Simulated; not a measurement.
# Cs_Na in Na2MoO4 (Fd-3m): charge-transition levels and formation energies

Aim: at which Fermi levels does Cs_Na in Na2MoO4 (Fd-3m) change its charge? The model is a cell of 56 host atoms with 1 Na taken out and 1 Cs put in.

Calculated with an electronic-structure code; place-levels on PBEsol runs: charge-transition levels and formation energies with image-charge correction and potential alignment at the atomic sites.

### 1. Starting point

The cell holds 56 atoms: 15 Na, 1 Cs, 8 Mo and 32 O. Its edges and angles: a = 9.086 Å, b = 9.086 Å, c = 9.086 Å, α = 90.0°, β = 90.0°, γ = 90.0°. It derives from Na2MoO4 (space group Fd-3m). Nearest the centre at fractional (0.375, 0.625, 0.875): Cs14 at 0.00 Å, O25 at 2.39 Å, O44 at 2.39 Å, O34 at 2.39 Å, O54 at 2.39 Å, O50 at 2.39 Å, O30 at 2.39 Å, Na7 at 3.21 Å.

Known beforehand: the electronic dielectric constant, 2.94, and the static one, 6.43, from a response run on this crystal (DFPT, PBEsol) at that run's own cell.

The cell's shortest repeat is 9.1 Å.

### 2. What was run first

A transition level is the Fermi level at which two charge states cost the same, so each charge needs its own total energy, at its own relaxed structure.

Each atom starts 0.05 Å or so off its site in a random direction: a symmetric start keeps its symmetry, and would miss off-centre moves and Jahn–Teller distortions. Forces are taken at one point at (¼, ¼, ¼). The cell holds 1 electron more than the neutral one, with a uniform background that keeps it neutral on the whole. The electron count is odd, so at least one spin is unpaired; this run locks the moment at 1 μB.

The sampling was tested on the host first: at the k-points planned (1x1x1 shifted 0.25 0.25 0.25) its energy lies 0.000 eV an atom from the dense-mesh value, under the bound of 0.02 eV set for this test; that bounds the host's error, not the defect's.

One of the inputs; charge, spin and start change from state to state.

qm1_M1.relax_smeared/input.yaml reads:

```yaml
crystal:
  lattice:
    - [9.08573038, 0.0, 0.0]
    - [0.0, 9.08573038, 0.0]
    - [0.0, 0.0, 9.08573038]
  atoms:
    - { symbol: Na, position: [0.125, 0.125, 0.125] }
    - { symbol: Na, position: [0.125, 0.625, 0.625] }
[... 1 atom line left out ...]
    - { symbol: Na, position: [0.625, 0.625, 0.125] }
[... 1 atom line left out ...]
    - { symbol: Na, position: [0.125, 0.875, 0.875] }
    - { symbol: Na, position: [0.625, 0.375, 0.875] }
[... 1 atom line left out ...]
    - { symbol: Na, position: [0.375, 0.375, 0.125] }
    - { symbol: Na, position: [0.375, 0.875, 0.625] }
[... 3 atom lines left out ...]
    - { symbol: Cs, position: [0.375, 0.625, 0.875] }
[... 3 atom lines left out ...]
    - { symbol: Mo, position: [0.0, 0.5, 0.0] }
    - { symbol: Mo, position: [0.5, 0.0, 0.0] }
    - { symbol: Mo, position: [0.5, 0.5, 0.5] }
    - { symbol: Mo, position: [0.25, 0.25, 0.75] }
    - { symbol: Mo, position: [0.25, 0.75, 0.25] }
[... 1 atom line left out ...]
    - { symbol: Mo, position: [0.75, 0.75, 0.75] }
    - { symbol: O, position: [0.36275759, 0.36275759, 0.86275759] }
[... 4 atom lines left out ...]
    - { symbol: O, position: [0.38724241, 0.61275759, 0.61275759] }
[... 3 atom lines left out ...]
    - { symbol: O, position: [0.11275759, 0.61275759, 0.88724241] }
[... 9 atom lines left out ...]
    - { symbol: O, position: [0.63724241, 0.63724241, 0.86275759] }
    - { symbol: O, position: [0.13724241, 0.36275759, 0.63724241] }
[... 4 atom lines left out ...]
    - { symbol: O, position: [0.38724241, 0.88724241, 0.88724241] }
[... 3 atom lines left out ...]
    - { symbol: O, position: [0.36275759, 0.63724241, 0.13724241] }
[... 1 atom line left out ...]
    - { symbol: O, position: [0.86275759, 0.63724241, 0.63724241] }
  host:
    repeats: [1, 1, 1]
    atoms:
      - { symbol: Na, position: [0.125, 0.125, 0.125] }
      - { symbol: Na, position: [0.125, 0.625, 0.625] }
      # ... 54 more atoms of the perfect host
total_charge: -1
basis:
  ecutwfc: 420
  xc_grid: 2
hamiltonian:
  xc: pbesol
kpoints:
  mp_grid: { grid: [1, 1, 1], shift: [0.25, 0.25, 0.25] }
magnetization:
  spin_polarized: true
  initial_magnetization: 1
  spin_locking: { lock_magnetization: hard }
scf:
  occupations: { method: fermi_dirac, width: 0.01 }
  max_iter: 100
output:
  forces: true
  charged_corrections:
    epsilon: 2.94
    static_epsilon: 6.43
    defect_position: [0.375, 0.625, 0.875]
relax:
  f_tol: 0.02
  max_steps: 80
  random_displacement: { amplitude: 0.05, seed: 3923 }
checkpoint:
  write: "../qm1_M1.relax_smeared.run"
  compress: false
  write_wavefunctions: true
  write_every: 100000
```

The run is started by

```
> dft run input.yaml --threads 4 --pin off --max-ram 7536MiB --backend cpu --events-out ev --progress --plain --runs-dir out
```

The relaxed structure is kept and the sampling changed to a 2×2×2 shifted mesh.

The run of this state that the levels use, under PBEsol:

qm1_M1.point/input.yaml reads:

```yaml
crystal:
  checkpoint: "../qm1_M1.relax_smeared.run"
  host: checkpoint
total_charge: -1
basis:
  ecutwfc: 420
  xc_grid: 2
hamiltonian:
  xc: pbesol
kpoints:
  mp_grid: { grid: [2, 2, 2], shift: [0.5, 0.5, 0.5] }
magnetization:
  spin_polarized: true
  initial_magnetization: 1
  spin_locking: { lock_magnetization: hard }
scf:
  occupations: { method: fermi_dirac, width: 0.01 }
  max_iter: 100
output:
  forces: true
  eigenvalues: true
  charged_corrections:
    epsilon: 2.94
    static_epsilon: 6.43
    defect_position: [0.375, 0.625, 0.875]
  eigenstates: { localisation: true }
  populations: true
  efg: {}
  band_densities: [{ bands: [v1, v1] }, { bands: [c1, c1] }]
  write_density: true
  write_potential: true
  volumetric_format: npy
checkpoint:
  read: "../qm1_M1.relax_smeared.run"
  write: "../qm1_M1.point.run"
  compress: false
  write_wavefunctions: false
  write_every: 100000
```

Relaxations under PBEsol at one point at (¼, ¼, ¼); times on 4 threads of Arm Neoverse N1, shared host:

```csv
charge,moment (μB),occupations,outcome,steps,largest displacement against the far atoms (Å),time
−1,1,fixed,not converged,2,-,6 min
−1,1,fermi-dirac,converged,7,0.40,7 min
0,0,fixed,converged,6,0.37,91 s
+1,1,fixed,converged,8,0.35,6.3 min
```

Single points under PBEsol at a 2×2×2 shifted mesh; times on 4 threads of Arm Neoverse N1, shared host:

```
charge  moment (μB)  occupations    outcome     time
    −1            1  fermi-dirac  converged  5.2 min
     0            0  fermi-dirac  converged     91 s
    +1            1  fermi-dirac  converged  4.5 min
```

Distances (Å) from Cs14 to the nearest atoms after relaxation with PBEsol:

```
charge  moment (μB)      1.      2.      3.      4.      5.      6.
    −1            1  O 2.75  O 2.75  O 2.75  O 2.75  O 2.76  O 2.76
     0            0  O 2.73  O 2.73  O 2.73  O 2.73  O 2.73  O 2.73
    +1            1  O 2.71  O 2.71  O 2.71  O 2.71  O 2.72  O 2.72
```

### 3. Levels against the band edges, PBEsol

A charged cell interacts with its images and the background, and its potential has another zero than the host's. place-levels removes the first by a point-charge model, screened by the static dielectric constant since the ions have relaxed around the charge, and the second by comparing potentials at atoms far from the defect.

The host is a run of the defect-free crystal in the same cutoffs, grids and k-points, so that basis and sampling errors cancel in part in the differences. Its band edges come from a run of the primitive cell that searches the zone for them. Chemical potentials are energies per atom of Na (bcc) and Cs (bcc), run with the same functional and cutoff.

levels.point.yaml reads:

```yaml
host:
  run: host.point.run
  levels_from: { run: edges.point.run }
states: [qm1_M1.point.run, q0.point.run, qp1_M1.point.run]
geometry_from:
  qm1_M1.point.run: qm1_M1.relax_smeared.run
  q0.point.run: q0.relax.run
  qp1_M1.point.run: qp1_M1.relax.run
  host.point.run: host.relax.run
chemical_potentials:
  Na:
    energy: -1475.868162
    dataset: "<sha256 of the dataset>"
  Cs:
    energy: -5585.796162
    dataset: <sha256 of the dataset>
epsilon: 2.94
static_epsilon: 6.43
vertical:
  - { from: qm1_M1.point.run, to: qm1_M1.point_neutral.run }
  - { from: qp1_M1.point.run, to: qp1_M1.point_neutral.run }
```

The run is started by

```
> dft place-levels levels.point.yaml -- --threads 4 --pin off --max-ram 7536MiB
```

Numbers of over 12 decimals in the logs are rounded to 6 here.

The log of the run:

```text
[... repeated set-up lines and file paths are left out, and long positions are rounded to six places ...]
(+1/0) 0.000 eV above the valence edge (-0.094 eV without the band-filling correction), 4.449 eV under the conduction edge
(0/-1) 4.486 eV above the valence edge (+4.640 eV without the band-filling correction), in the conduction band
formation energy of charge +1: +1.395 eV with the Fermi level at the valence edge
formation energy of charge 0: +1.395 eV with the Fermi level at the valence edge
formation energy of charge -1: +5.881 eV with the Fermi level at the valence edge
vertical -1 to 0: no energy, since no alignment is typed
  the change from vertical[0].from (qm1_M1.point.run) to vertical[0].to (qm1_M1.point_neutral.run): by its potential at epsilon 2.94 it stands at 0.375 0.620 0.874, with an rms radius of about 5.5 Å (3.0 3.4 3.0 Å across the planes of the cell's vectors); [...]
vertical +1 to 0: no energy, since no alignment is typed
  the change from vertical[1].from (qp1_M1.point.run) to vertical[1].to (qp1_M1.point_neutral.run): by its potential at epsilon 2.94 it stands at 0.375 0.627 0.875, with an rms radius of about 4.5 Å (2.7 2.3 2.7 Å across the planes of the cell's vectors); [...]
  edges by pbesol of host.levels_from (edges.point.run), its mesh sampled to repeats of 32.12 Å (the valence edge +0.044 eV and the conduction edge -0.058 eV from those of the host's own run), gap 4.449 eV; the host is sampled to repeats of 25.70 Å
  the defect's cells are sampled to repeats of 25.70 Å, like sampling
  charge +1: -84888.0583 eV with its correction of +0.640 eV, at epsilon 6.43, aligned at sites: +0.2905 eV, mean over 29 atomic sites at or beyond 4.54 Å from the defect at [0.3750, 0.6250, 0.8750], with +0.000000 for the charge's moments and without [...]
  states[2] (qp1_M1.point.run): levels filled in part (TS 0.005 eV): its energy is of no whole electron's
  charge 0: +0.000 eV for its dipole among its images, +0.000 omitted
  charge -1: -84875.1798 eV with its correction of -0.220 eV, at epsilon 6.43, aligned at sites: +0.5701 eV, mean over 29 atomic sites at or beyond 4.54 Å from the defect at [0.3750, 0.6250, 0.8750], with +0.000000 for the charge's moments and without [...]
  states[0] (qm1_M1.point.run): levels filled in part (TS 0.005 eV): its energy is of no whole electron's
  of states[2] (qp1_M1.point.run): it parts from the run at its places by a charge that spreads by about 2.7 Å along one vector (1.6 Å or more is wide), by its potential at epsilon 2.94, taken for that of held ions (one typed too small widens it), where the [...]
  of states[1] (q0.point.run): its alignment with the host at atomic sites is doubtful: the mean over the far sites moves by -0.1375 eV from their farther parts to their nearer, more than 0.05 eV. [...]
  of states[0] (qm1_M1.point.run): it parts from the run at its places by a charge that spreads by about 3.4 Å along one vector (1.6 Å or more is wide), by its potential at epsilon 2.94, taken for that of held ions (one typed too small widens it), where the [...]
  vertical[0].from (qm1_M1.point.run): levels filled in part (TS 0.005 eV): its energy is of no whole electron's
  of vertical[0].from (qm1_M1.point.run): it parts from the run at its places by a charge that spreads by about 3.4 Å along one vector (1.6 Å or more is wide), by its potential at epsilon 2.94, taken for that of held ions (one typed too small widens it), [...]
  vertical[1].from (qp1_M1.point.run): levels filled in part (TS 0.005 eV): its energy is of no whole electron's
  of vertical[1].from (qp1_M1.point.run): it parts from the run at its places by a charge that spreads by about 2.7 Å along one vector (1.6 Å or more is wide), by its potential at epsilon 2.94, taken for that of held ions (one typed too small widens it), [...]
```

Run time: 0.55 s. Hardware: 4 threads of Arm Neoverse N1, shared host.

Levels between the charges placed, in eV above the valence top:

```
        gap (eV)  (+1/0)  (0/−1)
PBEsol      4.45    0.00    4.49
```

Corrections by state:

| charge | moment (μB) | image terms and alignment (eV) | band filling (eV) | ε used | over the lowest of its charge, as the program ranks them, band filling apart (eV) |
| --- | --- | --- | --- | --- | --- |
| +1 | 1.0 | 0.640 | -0.094 | 6.43 | 0.000 |
| 0 | 0.0 | 0.000 | - | - | 0.000 |
| −1 | 1.0 | -0.220 | -0.154 | 6.43 | 0.000 |

The charged structures listed were also run neutral, and place-levels reads from each pair, by the potential or the spins, how wide the charge is by which they differ; that can be the carrier of either run.

```
charge  rms radius (Å)  spread where it is widest against the cell (Å)  wide from (Å)  reading
    +1             4.5                                            2.71           1.57     wide
    −1             5.5                                            3.41           1.57     wide
```

The neutral runs of these pairs need not share the spin of the lowest neutral state, and very wide values only mean spread over the cell.

From the program's caveats on the states, each cut to its opening words:

- charge +1 (1 μB): it parts from the run at its places by a charge that spreads by about 2.7 Å along one vector (1.6 Å or more is wide), by its potential at epsilon 2.94, taken [...]
- charge +1 (1 μB): a band-filling correction moves a carrier to the host's band edge, which changes its energy by -0.094 eV
- charge +1 (1 μB): its alignment with the host at atomic sites is doubtful: the mean over the far sites moves by -0.1722 eV from their farther parts to their nearer, more than [...]
- charge 0: its alignment with the host at atomic sites is doubtful: the mean over the far sites moves by -0.1375 eV from their farther parts to their nearer, more than [...]
- charge −1 (1 μB): it parts from the run at its places by a charge that spreads by about 3.4 Å along one vector (1.6 Å or more is wide), by its potential at epsilon 2.94, taken [...]
- charge −1 (1 μB): a band-filling correction moves a carrier to the host's band edge, which changes its energy by -0.154 eV
- charge −1 (1 μB): its alignment with the host at atomic sites is doubtful: the mean over the far sites moves by -0.1160 eV from their farther parts to their nearer, more than [...]

Formation energies (eV), elemental references (Δμ(Na) = 0.00 eV, Δμ(Cs) = 0.00 eV):

| charge | Fermi level at the valence top | at the conduction bottom |
| --- | --- | --- |
| +1 | 1.39 | 5.84 |
| 0 | 1.39 | 1.39 |
| −1 | 5.88 | 1.43 |

### 4. Outcome

| Quantity | Value |
| --- | --- |
| gap of the host | 4.45 eV (PBEsol) |
| level (plus 1/0) | 0.00 eV above the valence top (-0.09 eV above the valence top without the band-filling term) |
| level (0/minus 1) | 4.49 eV above the valence top, past the conduction bottom (4.64 eV above the valence top without the band-filling term) |
| lowest of the charges placed, just above the valence top (0.02 eV) | 0 |
| lowest of the charges placed, just below the conduction bottom (0.02 eV) | 0 |
| lowest formation energy at mid-gap of the charges run, elemental references | 1.39 eV |

In words: Of the charges placed (−1, 0 and +1), 0 is the lowest from 0.02 eV above the valence top to 0.02 eV below the conduction bottom, a gap of 4.45 eV. States placed: +1 at 1 μB; 0 at 0 μB; −1 at 1 μB. Other spin states or structures, where not listed, weren't placed. The program finds carriers beyond a band edge of the host and adds a band-filling term at charge −1 (-0.15 eV) and +1 (-0.09 eV); steps to such a charge show no bound level, and a defect level inside a band would be read the same way. Cs is taken at its element; compounds, which aren't counted here, bound the chemical potentials and would shift these formation energies. The program doubts the alignment of potentials for at least one state, a sign that the cell is small. Keep in mind: PBEsol makes the gap too small and tends to spread out bound carriers; where a gas molecule sets a chemical potential or the host's formation energy, its binding is uncorrected; spin–orbit coupling, which can matter with heavy atoms, is left out; force components of up to 0.11 eV/Å remain in a run at the final settings.

[Logs are printed without paths, hosts, clocks, repeated set-up lines and the standing remarks that a program may print on its own settings, such as how far it seeks lower states.]

[Hosts, paths, dates, database ids (printed as entryN), source tags and the programs' standing remarks are cut or masked in the printed files.]

[Where a table of states has a column of steps, it counts the stored structures, which are thinned; the runs took as many ionic steps or more.]

[A defect's name tells the site on which it was built; relaxed atoms can leave that site.]

[For some hosts the program warned that the k-mesh of the response run may be too coarse for force constants and the static dielectric constant; such warnings are not shown here.]
